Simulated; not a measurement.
# ZrO2 (Pca2_1): V_Zr-V_O, q = −1, part 2 of 2

How does the lattice of ZrO2 (Pca2_1) respond to V_Zr-V_O at charge −1, and which states lie at the filling edge? The model is a cell of 96 host atoms with 1 Zr and 1 O taken out.

Plane-wave PAW DFT, PBEsol; relaxation and single points of a defect supercell at fixed charge in a uniform background.

So far: Set-up; Relaxing the atoms, PBEsol.

**3. Levels and charges at this geometry**

Level of this step: plane-wave PAW DFT, PBEsol; single point of a charged defect supercell on the structure relaxed with PBEsol; PAW set soft_1.

The relaxed structure is kept and the sampling changed to a 2×2×2 shifted mesh. This run also reports how far each state near the gap is spread, and the spin density at the nuclei.

The sampling is now a 2×2×2 shifted mesh.

Contents of qm1_M1.point/input.yaml:

```yaml
crystal:
  checkpoint: "../qm1_M1.relax.run"
  host: checkpoint
total_charge: -1
basis:
  ecutwfc: 420
  xc_grid: 2
hamiltonian:
  xc: pbesol
  pseudopotentials: { kind: paw, paw: { folder: soft_1 }, xc_functional: pbe }
kpoints:
  mp_grid: { grid: [2, 2, 2], shift: [0.5, 0.5, 0.5] }
magnetization:
  spin_polarized: true
  initial_magnetization: 1
  spin_locking: { lock_magnetization: hard }
scf:
  occupations: { method: fermi_dirac, width: 0.01 }
  max_iter: 60
output:
  forces: true
  eigenvalues: true
  charged_corrections:
    epsilon: [5.41, 5.73, 5.43]
    static_epsilon: [22.67, 29.02, 27.41]
    defect_position: [0.550048, 0.450696, 0.588981]
  eigenstates: { localisation: true }
  populations: true
  efg: {}
checkpoint:
  read: "../qm1_M1.relax.run"
  write: "../qm1_M1.point.run"
  compress: false
  write_wavefunctions: false
  write_every: 100000
```

Command:

```console
dft run input.yaml --threads 4 --pin off --max-ram 15073MiB --backend cpu --events-out ev --progress --plain --runs-dir out
```

Numbers of over 12 decimals in the logs are rounded to 6 here.

Output:

```text
[...]
crystal.checkpoint: the structure is that of <dir>, a `relax` run, at its step 14: its result, under pbesol at a charge of -1 e; 94 atoms read, 0 with a starting moment; crystal.structure_sha256 for this input is
Zr: output.efg is read without spin–orbit coupling, which moves field gradients at and beside such atoms by some per cent and up to a factor of two; PAW files take it under magnetization.noncollinear and magnetization.spin_orbit
[...]
Crystal: 94 atoms, lattice volume = 1076.888 Å³
Basis set: ecut = 420 eV, 21045 PW (Γ), exchange–correlation on 144×160×144 points (8 copies of the dense FFT grid, shifted against one another)
Bands: 470, of which v1, the nominal top of the filled ones, is band 376 counted from 1 (375 counted from 0)
Symmetry: 1 space group operations
[...]
k-points: 4 of 8 (time reversal used)
[...]
Stability of the state it starts from, as read at its close in the collinear treatment: not read negative (Ritz values of 1 − χ₀K, real part plus size of imaginary part, from 1.1 to 1.1, by its mixing steps under no symmetry); [...]
Starting moments: Σ|m| = 1 μB on 94 of 94 sites; this step starts from the density that it was given
[...]
iter 1 solved again at ethr=5.63e-8 eV; its pass at ethr=3.10e-3 eV (dr2=4.23e-4 eV) is discarded
[...]
SCF iter   6: F=-163471.354424 eV  HF=-163471.354424 eV  |F-HF|=1.52e-8  |Δ(HF+E_count)|=   2.68e-8  Δρ=1.22e-6 (↑1.21e-6 ↓1.22e-6)  dr2=5.07e-8  dr2_m=1.60e-9  M=1.000 μB ∫|m|=1.129 μB  ethr=1.33e-11  ⟨swp⟩=3.4  Hψ=10208  notcnv=0
SCF 1 converged in 6 iterations: F = -163471.354424 eV  dr2 = 5.07e-8
[...]
SCF converged after 6 iterations
[...]
Magnetization: 1.0000 μB (376.0000 up, 375.0000 down)
Absolute magnetization: 1.1307 μB (∫|ρ↑−ρ↓|, with the PAW one-centre terms)
[...]
Per-site moments (μB) at R_I (Å): [(-2.0577422765244988e-5, 0.831487), (-0.000264558, 0.835935), (8.260218187904954e-6, 0.841616), [... 91 left out ...]
Free energy (F): -163471.354424 eV
[...]
Internal energy: -163471.354424 eV  (E = F + TS)
E sigma→0 (E₀):  -163471.354424 eV
Fermi energy:    10.976038 (↑ 12.588114, ↓ 10.974178) eV
[...]
--- Forces (eV/Å), atoms counted from 1 ---
  atom   1  Zr    -0.00129592    -0.00462982     0.00332762
  atom   2  Zr     0.00313209     0.00117851     0.00937553
  [... 1 atom left out ...]
  atom   4  Zr     0.00119529     0.00771919    -0.00922480
  [... 7 atoms left out ...]
  atom  12  O     -0.00320378     0.00166793    -0.00123415
  [... 23 atoms left out ...]
  atom  36  O     -0.00204256    -0.00591173     0.00071144
  [... 5 atoms left out ...]
  atom  42  O     -0.00352585     0.00717303     0.00301414
  [... 34 atoms left out ...]
  atom  77  Zr    -0.00601969     0.00459167     0.00104101
  [... 6 atoms left out ...]
  atom  84  O     -0.00414937     0.00026712     0.00462200
  [... 1 atom left out ...]
  atom  86  O     -0.00252405     0.00776849    -0.00228129
  [... 2 atoms left out ...]
  atom  89  O      0.00512160    -0.00275944     0.00342048
  [... 1 atom left out ...]
  atom  91  O      0.00287563     0.00416648    -0.00108702
  [... 1 atom left out ...]
  atom  93  O      0.00176384    -0.00350597    -0.01019963
  [... 1 atom left out ...]
  max |Σ_I F_I| component: 8.85e-5 eV/Å
--- PAW observables at the nuclei: V_zz in 10²¹ V/m², potentials from the cell's mean, atoms counted from 1 ---
  [... 6 lines on atoms farther from the defect left out ...]
  atom   4  Zr V_zz =   +18.757759   η = 0.1764   by run symmetry: allowed
            electrostatic potential = -5925.876111 V   contact ρ = 507902.171396 e/Å³   contact ρ_s (e/Å³): all electrons +0.000872, valence +0.000803
  [... 14 lines on atoms farther from the defect left out ...]
  atom  12  O  V_zz =    -1.551212   η = 0.8470   by run symmetry: allowed
[...]
atom  36  O  V_zz =   +10.868709   η = 0.1483   by run symmetry: allowed
[...]
atom  42  O  V_zz =    -1.456100   η = 0.9611   by run symmetry: allowed
[...]
atom  77  Zr V_zz =    +9.625717   η = 0.7070   by run symmetry: allowed
[...]
atom  84  O  V_zz =    -1.989509   η = 0.3104   by run symmetry: allowed
[...]
atom  86  O  V_zz =    -2.615142   η = 0.7115   by run symmetry: allowed
[...]
atom  89  O  V_zz =    -2.296327   η = 0.3710   by run symmetry: allowed
[...]
atom  91  O  V_zz =    -1.572306   η = 0.9990   by run symmetry: allowed
[...]
atom  93  O  V_zz =    -2.412563   η = 0.4669   by run symmetry: allowed
[...]
F Makov-Payne    = n/a  (the rows are of the electrons' constant alone; dft place-levels tells what screens the charge)
[...]
--- Band table (eV; the first three rows and the last of 8) ---
[...]
[... further k-points left out ...]
--- Löwdin populations: 94 sites ---
  site symbol       q [e]    m [muB]
     0     Zr     10.5877    -0.0001
     1     Zr     10.5738    -0.0015
  [... 1 atom left out ...]
     3     Zr     10.5807    -0.0005
  [... 7 atoms left out ...]
    11      O      6.6552     0.0066
  [... 23 atoms left out ...]
    35      O      6.5099     0.5161
  [... 5 atoms left out ...]
    41      O      6.6295     0.0036
  [... 34 atoms left out ...]
    76     Zr     10.5833     0.0011
  [... 6 atoms left out ...]
    83      O      6.6636     0.0311
  [... 1 atom left out ...]
    85      O      6.6117     0.0051
  [... 2 atoms left out ...]
    88      O      6.6784     0.0004
  [... 1 atom left out ...]
    90      O      6.6035     0.0002
  [... 1 atom left out ...]
    92      O      6.6242     0.0011
  [... 1 atom left out ...]
  spilling = 0.004210 (of n_electrons = 751.000000)
```

Wall time 5.3 min (4 threads of Arm Neoverse V2, shared host); peak memory 8.9 GiB; 21 min of CPU time.

Under PBEsol at a 2×2×2 shifted mesh the largest force component on this structure is 0.02 eV/Å.

From eigenstates.tsv, first k-point; energies on the run's zero. The participation number counts the atoms that a state is spread over, of 94; bands count from 0.

```
spin  band  energy (eV)  occupation  participation  largest share on  share
down   369       10.408        1.00           19.2               O42   0.14
down   370       10.443        1.00           33.6               O42   0.08
down   371       10.473        1.00           31.0               O59   0.08
down   372       10.521        1.00           26.2               O42   0.08
down   373       10.558        1.00           28.6               O86   0.09
down   374       10.681        1.00           11.3               O93   0.18
down   375       11.278        0.00            3.3               O36   0.44
down   376       14.509        0.00           44.5               Zr4   0.07
down   377       14.598        0.00           48.1              Zr77   0.05
down   378       14.641        0.00           43.6               Zr4   0.08
down   379       14.662        0.00           48.7               Zr4   0.04
  up   370       10.407        1.00           23.8               O59   0.11
  up   371       10.438        1.00           34.1               O42   0.08
  up   372       10.471        1.00           31.7               O59   0.08
  up   373       10.511        1.00           27.1               O42   0.08
  up   374       10.559        1.00           26.4               O86   0.11
  up   375       10.673        1.00           11.9               O93   0.18
  up   376       14.508        0.00           44.4               Zr4   0.07
  up   377       14.597        0.00           48.0              Zr77   0.06
  up   378       14.637        0.00           44.4               Zr4   0.08
  up   379       14.661        0.00           48.4               Zr4   0.05
  up   380       14.705        0.00           40.1              Zr28   0.08
```

Under PBEsol at the first k-point of a 2×2×2 shifted mesh, the highest filled state is spin down, spread over 11 of 94 atoms, and the lowest empty one, 0.60 eV above it, is spin down, spread over 3 of 94 atoms.

Valence electrons by atom (Löwdin), nearest atoms first, with the excess over far atoms of the same element, which can also hold differences between inequivalent host sites (the log counts sites from 0):

| atom | distance from the centre (Å) | electrons | excess |
| --- | --- | --- | --- |
| O42 | 2.21 | 6.629 | -0.035 |
| O91 | 2.54 | 6.604 | -0.061 |
| O86 | 2.71 | 6.612 | -0.053 |
| O84 | 2.77 | 6.664 | -0.001 |
| O89 | 2.96 | 6.678 | 0.014 |
| Zr4 | 3.03 | 10.581 | -0.008 |
| Zr77 | 3.07 | 10.583 | -0.006 |
| O12 | 3.12 | 6.655 | -0.010 |

The largest moments in the atoms' spheres: O36 0.45, O18 0.34, O84 0.03, O34 0.02, O13 0.02, O21 0.02 μB.

Contact couplings A = (2/3) μ0 ge μB gN μN ρs / (2S h), for each element's most abundant magnetic isotope:

```
atom  isotope  distance from the centre (Å)  contact spin density (e/Å³)  A (MHz)
 O18      17O                          5.23                        0.348    -31.2
 O36      17O                          3.13                        0.242    -21.7
Zr26     91Zr                          4.08                       -0.186     11.5
Zr28     91Zr                          3.56                       -0.138      8.6
 Zr5     91Zr                          5.93                       -0.107      6.6
Zr55     91Zr                          4.92                      -0.0968      6.0
 O84      17O                          2.77                       0.0494     -4.4
 O34      17O                          3.28                       0.0326     -2.9
Zr52     91Zr                          5.90                       0.0198     -1.2
Zr30     91Zr                          4.38                       0.0171     -1.1
```

From the caveats of place-levels on the PBEsol run of this state at a 2×2×2 shifted mesh, each cut to its opening words:

- charge −1 (1 μB): it parts from the run at its places by a charge that spreads by about 4.6 Å along one vector (1.8 Å or more is wide), by its potential at epsilon [5.41, 5.73, [...]
- charge −1 (1 μB): the far atoms show a dipole or second moment of the defect's charge, for which the correction takes or leaves out 0.207 eV: further moments aren't read, and [...]
- charge −1 (1 μB): its moments differ from the host's by 1.0 Bohr magnetons in all (their sizes sum to 1.0), and by over 0.25 at 2 of the sites, 1 far from the defect: check that [...]

**4. Results**

```
charge                                                                 : −1
total moment                                                           : 1.00 μB, locked in the input
energy gained in the first finished relaxation of this state as set up : 4.57 eV, from the randomly displaced start
largest displacement from the ideal sites                              : 0.83 Å
atoms nearest to the centre                                            : O 2.21, O 2.54, O 2.71, O 2.77, O 2.96, Zr 3.03, Zr 3.07 Å
highest filled state at the first k-point                              : spin down, spread over 11 of 94 atoms
lowest empty state at the first k-point                                : 0.60 eV above it, spin down, spread over 3 of 94 atoms
largest moment in an atom's sphere                                     : 0.45 μB on O36
largest contact hyperfine coupling                                     : -31 MHz (17O, O18)
```

**Reading.** At charge −1 the cell relaxes by 4.57 eV from its start (a figure that depends in part on that start) in its first finished relaxation; after the last one (PBEsol) atoms stand up to 0.83 Å from the ideal sites; at the first k-point the highest filled state is spread over 11 of 94 atoms and the lowest empty one lies 0.60 eV above it. place-levels (PBEsol) holds charge −1 at 1 μB, and puts (0/−1) at 0.82 eV (no change of the lowest state) and (−1/−2) at 0.38 eV (no change of the lowest state) above the valence top, with a gap of 3.86 eV. The energy fell by 4.568 eV from the randomly displaced start; against the sites as typed, O36 ends farthest off, by 0.83 Å, once the mean shift is taken out. Against a neutral run at the same places, place-levels reads the difference in charge as wide (4.58 Å where it is widest against the cell, wide from 1.76 Å); the carrier so read can be that of either run. Keep in mind: PBEsol makes the gap too small and tends to spread out bound carriers.

[Logs are printed without paths, hosts, clocks, repeated set-up lines and the standing remarks that a program may print on its own settings, such as how far it seeks lower states.]

[Hosts, paths, dates, database ids (printed as entryN), source tags and the programs' standing remarks are cut or masked in the printed files.]

[A defect's name tells the site on which it was built; relaxed atoms can leave that site.]

[For some hosts the program warned that the k-mesh of the response run may be too coarse for force constants and the static dielectric constant; such warnings are not shown here.]
